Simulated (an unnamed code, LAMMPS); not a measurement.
## Glassy 29Li2O-71TiO2 (mol %) (114 atoms): a reference run and its variants

Density of this cell: 3.25 g/cm³. The cell holds 114 atoms: 22 Li, 27 Ti and 65 O. Cell: a = 10.832 Å, b = 10.832 Å, c = 10.832 Å, α = 90.0°, β = 90.0°, γ = 90.0°. 114 atoms (22 Li, 27 Ti, 65 O) placed at random at 3.39 g/cm³, melted at 4000 K for 10 ps at fixed volume with the Morse and Coulomb pair potential with partial charges (Pedone, Malavasi, Menziani, Cormack and Segre, J. Phys. Chem. B 110, 11780 (2006)). Quenched from 4000 K to 300 K at 30 K/ps and fixed volume, held 10 ps at zero pressure.

Geometry: as built.

Reference run: Kohn-Sham DFT, PBE, PAW (set soft_2), plane waves (unnamed code), cutoff 420 eV, Γ point, fixed occupations.

* r.m.s. force component: 0.818 eV/Å
* pressure: 3.105 GPa
* gap (highest filled to lowest empty level): 2.177 eV
* SCF cycles: 12
* time: 11 s on 8 threads of Intel Xeon 6975P-C (Granite Rapids), shared host

Variants, in no order:
A. functional HSE06
B. dispersion D3(BJ)+ATM
C. cutoff 350 eV
D. support functions medium

**Question.** Rank the variants by how far their forces lie from the reference's, least first.

D, B, C, A.

```tsv
variant	Δ force, r.m.s. (meV/Å)	share of r.m.s. force (%)
D. support functions medium	1.10	0.135
B. dispersion D3(BJ)+ATM	4.21	0.514
C. cutoff 350 eV	11.6	1.42
A. functional HSE06	142	17.3
```

[Logs are printed without paths, hosts, clocks, repeated set-up lines and the standing remarks that a program may print on its own settings, such as how far it seeks lower states.]

[Hosts, paths, dates, database ids (printed as entryN), source tags and the programs' standing remarks are cut or masked in the printed files.]
